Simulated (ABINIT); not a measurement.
## Pt: vibrational entropy S against temperature, fitted and tested on a withheld row

System: Pt, 1 Pt in the cell, space group Fm-3m. Cell as run: a = 2.753, b = 2.753, c = 2.753 Å, angles 60.0, 60.0, 60.0°, 1 atoms. From the study “Pt (Fm-3m): phonons and their coupling to the electrons”.

Method: DFT LDA, scalar-relativistic, plane waves, PseudoDojo norm-conserving pseudopotentials (ABINIT 10.8.3). Settings shared by all rows: cutoff 38 Ha, 12×12×12 k-mesh, nonlocal form Legendre, Gaussian occupations, smearing width 0.01 Ha, 4×4×4 q-mesh, DOS mesh 20×20×20. These meshes don't fix the electron-phonon coupling of Pt (Fm-3m): λ on the q mesh runs from 0.27 to 0.49 with the way of summing, weak coupling throughout. The base run prints -0.80 GPa, mostly the error of a finite basis; the relaxation, with a smoothed and higher cutoff, had brought the cell to rest. These are harmonic frequencies at zero temperature: anharmonic shifts and linewidths and thermal expansion are left out. Spin-orbit coupling is left out, which can matter for the heavy elements here.

Harmonic thermodynamic functions per atom, summed over the density of states scaled to three modes an atom; melting is ignored.

The table, with one value held back:

```csv
temperature (K),vibrational entropy S (J/mol-atom/K)
0,0.00
50,5.08
100,15.41
200,30.28
300,39.90
400,46.90
500,?
600,56.88
700,60.70
800,64.01
900,66.94
1000,69.56
```

Q: Choose a law, fit it, and give the withheld vibrational entropy S (temperature = 500 K).

**Law.** At high temperature the harmonic entropy is S = 3R [ln(T/θ₀) + 1] + b/T², with kθ₀ the geometric mean of ħω, so S − 3R ln T is a straight line in 1/T² (3R = 24.943 J/(mol K), T in K). Only rows from 300 K up are used. In symbols, S − 3R ln T = c0 + c1 (10⁴/T²), with vibrational entropy S in J/mol-atom/K.

**Fit.** Least squares on 7 rows: the means are 0.0371096 for 10⁴/T² and -102.644 for S − 3R ln T; the sums about the means are Sxx = 0.00829651 and Sxy = 0.0306997. So c1 = Sxy/Sxx = 3.7003 and c0 = -102.644 − c1 × 0.0371096 = -102.782.

```csv
temperature (K),10⁴/T²,S − 3R ln T,computed,fit,computed − fit
300,0.11111,-102.3717,39.90,39.901,-0.001
400,0.0625,-102.5475,46.90,46.897,0.003
600,0.027778,-102.6812,56.88,56.882,-0.002
700,0.020408,-102.7062,60.70,60.700,0.000
800,0.015625,-102.7269,64.01,64.013,-0.003
900,0.012346,-102.7349,66.94,66.939,0.001
1000,0.01,-102.7429,69.56,69.558,0.002
```

The intercept is 3R (1 − ln θ₀), so θ₀ = exp(1 − c0/3R) = 167 K, or 116 cm⁻¹.

**Prediction.** At temperature = 500 K, 10⁴/T² = 0.04, the fit gives S − 3R ln T = -102.6340, so the law predicts 52.379 J/mol-atom/K. The computed value is 52.38 J/mol-atom/K, within one unit of its last digit of the prediction. The row lies between fitted rows, so this is an interpolation.

Measured cost of this study's runs, whether or not they are used above (ABINIT, LDA, Pt, 1 atom, k-mesh 12×12×12, cutoff 38 Ha), on shared hosts:

| run | q-mesh | hardware | wall time |
| --- | --- | --- | --- |
| single point | – | 8 MPI ranks of Arm Neoverse V2 | 6.1 s |
| phonons by linear response | 4×4×4 | 8 MPI ranks of Arm Neoverse V2 | 22 min |
| phonon density of states | 4×4×4 | 1 thread of Arm Neoverse V2 | 0.66 s |

Each time is that of one step. Some steps read the files of earlier runs, which need not all be listed here.

[Host names and launcher messages were left out of these logs when they were recorded.]

[Logs are printed without paths, hosts, clocks, repeated set-up lines and the standing remarks that a program may print on its own settings, such as how far it seeks lower states.]

[Hosts, paths, dates, database ids (printed as entryN), source tags and the programs' standing remarks are cut or masked in the printed files.]
